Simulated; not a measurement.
# Where C_Si (site 2) puts its levels in the gap of SiC (P6_3mc)

Aim: at which Fermi levels does C_Si (site 2) in SiC (P6_3mc) change its charge? The model is a cell of 108 host atoms with 1 Si taken out and 1 C put in.

Method: place-levels on r2SCAN runs: charge-transition levels and formation energies with image-charge correction and potential alignment at the atomic sites; PAW set soft_1.

**What experiment says.**

For SiC, 6H (bulk crystal, literature), “Charge spill-out and work function of few-layer graphene on SiC(0001)” (2018, arxiv:1806.04908) quotes earlier work: band gap (indirect gap, experimental literature value) 3.03 eV [Literature value cited in passing in the theory part; temperature and measurement method …].

## (1) The structure

The cell holds 108 atoms: 53 Si and 55 C. Its edges and angles: a = 9.236 Å, b = 9.236 Å, c = 15.108 Å, α = 90.0°, β = 90.0°, γ = 120.0°. It derives from SiC (space group P6_3mc). Nearest the centre at fractional (0.556, 0.444, 0.667): C51 at 0.00 Å, C45 at 1.88 Å, C93 at 1.88 Å, C57 at 1.88 Å, C59 at 1.89 Å, Si15 at 3.08 Å, Si39 at 3.08 Å, Si3 at 3.08 Å.

Screening for the image-charge correction: ε∞ = (7.09, 7.09, 7.35), ε0 = (10.43, 10.43, 10.95), computed on the host (DFPT, PBEsol, on the r2SCAN cell), and a cell off the functional's own equilibrium shifts the ionic part.

The cell's shortest repeat is 9.2 Å.

## (2) Charge states

A transition level is the Fermi level at which two charge states cost the same, so each charge needs its own total energy, at its own relaxed structure.

Each atom starts 0.05 Å or so off its site in a random direction: a symmetric start keeps its symmetry, and would miss off-centre moves and Jahn–Teller distortions. Forces are taken at one point at (¼, ¼, ¼). The cell holds 2 electrons more than the neutral one, with a uniform background that keeps it neutral on the whole.

The sampling was tested on the host first: at the k-points planned (1x1x1 shifted 0.25 0.25 0.25) its energy lies -0.041 eV an atom from the dense-mesh value, a large miss, so this sampling is coarse for the host.

One state's input; the others differ in charge, spin, start and seed, and in occupations where the table says so.

qm2.relax/input.yaml reads:

```yaml
crystal:
  lattice:
    - [9.23599493, 0.0, 0.0]
    - [-4.61799746, 7.99860624, 0.0]
    - [0.0, 0.0, 15.1078644]
  atoms:
    - { symbol: Si, position: [0.11111111, 0.22222222, 0.8329854] }
    - { symbol: Si, position: [0.22222222, 0.11111111, 0.3329854] }
    - { symbol: Si, position: [0.22222222, 0.11111111, 0.66650102] }
[... 11 atom lines left out ...]
    - { symbol: Si, position: [0.22222222, 0.44444444, 0.66650102] }
[... 21 atom lines left out ...]
    - { symbol: Si, position: [0.44444444, 0.22222222, 0.8329854] }
[... 1 atom line left out ...]
    - { symbol: Si, position: [0.55555556, 0.11111111, 0.66650102] }
[... 5 atom lines left out ...]
    - { symbol: C, position: [0.44444444, 0.22222222, 0.70799668] }
[... 3 atom lines left out ...]
    - { symbol: Si, position: [0.44444444, 0.55555556, 0.8329854] }
[... 1 atom line left out ...]
    - { symbol: C, position: [0.55555556, 0.44444444, 0.66650102] }
[... 1 atom line left out ...]
    - { symbol: Si, position: [0.33333333, 0.33333333, 0.49972248] }
[... 1 atom line left out ...]
    - { symbol: C, position: [0.33333333, 0.33333333, 0.87436694] }
[... 1 atom line left out ...]
    - { symbol: C, position: [0.44444444, 0.55555556, 0.70799668] }
[... 1 atom line left out ...]
    - { symbol: C, position: [0.55555556, 0.44444444, 0.54152848] }
[... 3 atom lines left out ...]
    - { symbol: Si, position: [0.55555556, 0.77777778, 0.66650102] }
[... 21 atom lines left out ...]
    - { symbol: Si, position: [0.77777778, 0.55555556, 0.8329854] }
[... 1 atom line left out ...]
    - { symbol: Si, position: [0.88888889, 0.44444444, 0.66650102] }
[... 1 atom line left out ...]
    - { symbol: Si, position: [0.66666667, 0.33333333, 0.49972248] }
[... 1 atom line left out ...]
    - { symbol: C, position: [0.66666667, 0.33333333, 0.87436694] }
[... 1 atom line left out ...]
    - { symbol: C, position: [0.77777778, 0.55555556, 0.70799668] }
[... 5 atom lines left out ...]
    - { symbol: Si, position: [0.88888889, 0.77777778, 0.66650102] }
[... 1 atom line left out ...]
    - { symbol: Si, position: [0.66666667, 0.66666667, 0.49972248] }
[... 1 atom line left out ...]
    - { symbol: C, position: [0.66666667, 0.66666667, 0.87436694] }
[... 4 atom lines left out ...]
    - { symbol: C, position: [0.77777778, 0.88888889, 0.04152848] }
  host:
    repeats: [3, 3, 1]
    atoms:
      - { symbol: Si, position: [0.33333333, 0.66666667, 0.8329854] }
      - { symbol: Si, position: [0.66666667, 0.33333333, 0.3329854] }
      # ... 10 more atoms of the perfect host
total_charge: -2
basis:
  ecutwfc: 500
  xc_grid: 2
hamiltonian:
  xc: r2scan
  pseudopotentials: { kind: paw, paw: { folder: soft_1 } }
kpoints:
  mp_grid: { grid: [1, 1, 1], shift: [0.25, 0.25, 0.25] }
scf:
  occupations: { method: fixed }
  max_iter: 100
output:
  forces: true
  charged_corrections:
    epsilon: [7.09, 7.09, 7.35]
    static_epsilon: [10.43, 10.43, 10.95]
    defect_position: [0.555556, 0.444444, 0.666501]
relax:
  f_tol: 0.02
  max_steps: 80
  random_displacement: { amplitude: 0.05, seed: 8780 }
checkpoint:
  write: "../qm2.relax.run"
  compress: false
  write_wavefunctions: true
  write_every: 100000
```

Command:

```
$ dft run input.yaml --threads 8 --pin off --max-ram 15073MiB --backend cpu --events-out ev --progress --plain --runs-dir out
```

Defect states can disperse in a cell of this size, so the energy is taken again at a 2×2×2 shifted mesh, on the relaxed structure.

The run of this state that the levels use, under r2SCAN:

qm2.point/input.yaml reads:

```yaml
crystal:
  checkpoint: "../qm2.relax.run"
  host: checkpoint
total_charge: -2
basis:
  ecutwfc: 500
  xc_grid: 2
hamiltonian:
  xc: r2scan
  pseudopotentials: { kind: paw, paw: { folder: soft_1 } }
kpoints:
  mp_grid: { grid: [2, 2, 2], shift: [0.5, 0.5, 0.5] }
scf:
  occupations: { method: fermi_dirac, width: 0.01 }
  max_iter: 100
output:
  forces: true
  eigenvalues: true
  charged_corrections:
    epsilon: [7.09, 7.09, 7.35]
    static_epsilon: [10.43, 10.43, 10.95]
    defect_position: [0.555556, 0.444444, 0.666501]
  eigenstates: { localisation: true }
  populations: true
  band_densities: [{ bands: [v1, v1] }, { bands: [c1, c1] }]
  write_density: true
  write_potential: true
  volumetric_format: npy
checkpoint:
  read: "../qm2.relax.run"
  write: "../qm2.point.run"
  compress: false
  write_wavefunctions: false
  write_every: 100000
```

Relaxations under r2SCAN at one point at (¼, ¼, ¼); times on 8 threads of Arm Neoverse V1, shared host:

| charge | moment (μB) | occupations | outcome | steps | largest displacement against the far atoms (Å) | time |
| --- | --- | --- | --- | --- | --- | --- |
| −2 | 0 | fixed | converged | 6 | 0.21 | 2 min |
| −1 | 1 | fixed | converged | 6 | 0.21 | 4.5 min |
| 0 | 0 | fixed | converged | 6 | 0.20 | 1.8 min |
| +1 | 1 | fixed | converged | 6 | 0.21 | 4.3 min |
| +2 | 0 | fixed | converged | 7 | 0.21 | 2.2 min |
| −2 | 2 | fixed | converged | 6 | 0.21 | 4.7 min |
| +2 | 2 | fixed | converged | 6 | 0.21 | 4.4 min |

Single points under r2SCAN at a 2×2×2 shifted mesh; times on 8 threads of Arm Neoverse V1, shared host:

| charge | moment (μB) | occupations | outcome | time |
| --- | --- | --- | --- | --- |
| −2 | 0 | fermi-dirac | converged | 2.2 min |
| −1 | 1 | fermi-dirac | converged | 5.4 min |
| 0 | 0 | fermi-dirac | converged | 2 min |
| +1 | 1 | fermi-dirac | converged | 4.4 min |
| +2 | 0 | fermi-dirac | converged | 2.2 min |
| −2 | 2 | fermi-dirac | converged | 4.5 min |
| +2 | 2 | fermi-dirac | converged | 4.5 min |

Distances (Å) from C51 to the nearest atoms after relaxation with r2SCAN:

| charge | moment (μB) | 1. | 2. | 3. | 4. | 5. | 6. |
| --- | --- | --- | --- | --- | --- | --- | --- |
| −2 | 0 | C 1.67 | C 1.69 | C 1.69 | C 1.69 | Si 3.01 | Si 3.02 |
| −2 | 2 | C 1.67 | C 1.69 | C 1.69 | C 1.69 | Si 3.02 | Si 3.02 |
| −1 | 1 | C 1.67 | C 1.69 | C 1.69 | C 1.69 | Si 3.02 | Si 3.03 |
| 0 | 0 | C 1.68 | C 1.69 | C 1.70 | C 1.70 | Si 3.02 | Si 3.03 |
| +1 | 1 | C 1.68 | C 1.68 | C 1.69 | C 1.70 | Si 3.02 | Si 3.03 |
| +2 | 0 | C 1.67 | C 1.68 | C 1.69 | C 1.70 | Si 3.02 | Si 3.03 |
| +2 | 2 | C 1.67 | C 1.68 | C 1.68 | C 1.71 | Si 3.02 | Si 3.03 |

(Continued in part 2 of 2.)

[Logs are printed without paths, hosts, clocks, repeated set-up lines and the standing remarks that a program may print on its own settings, such as how far it seeks lower states.]

[Hosts, paths, dates, database ids (printed as entryN), source tags and the programs' standing remarks are cut or masked in the printed files.]

[Where a table of states has a column of steps, it counts the stored structures, which are thinned; the runs took as many ionic steps or more.]

[A defect's name tells the site on which it was built; relaxed atoms can leave that site.]

[For some hosts the program warned that the k-mesh of the response run may be too coarse for force constants and the static dielectric constant; such warnings are not shown here.]
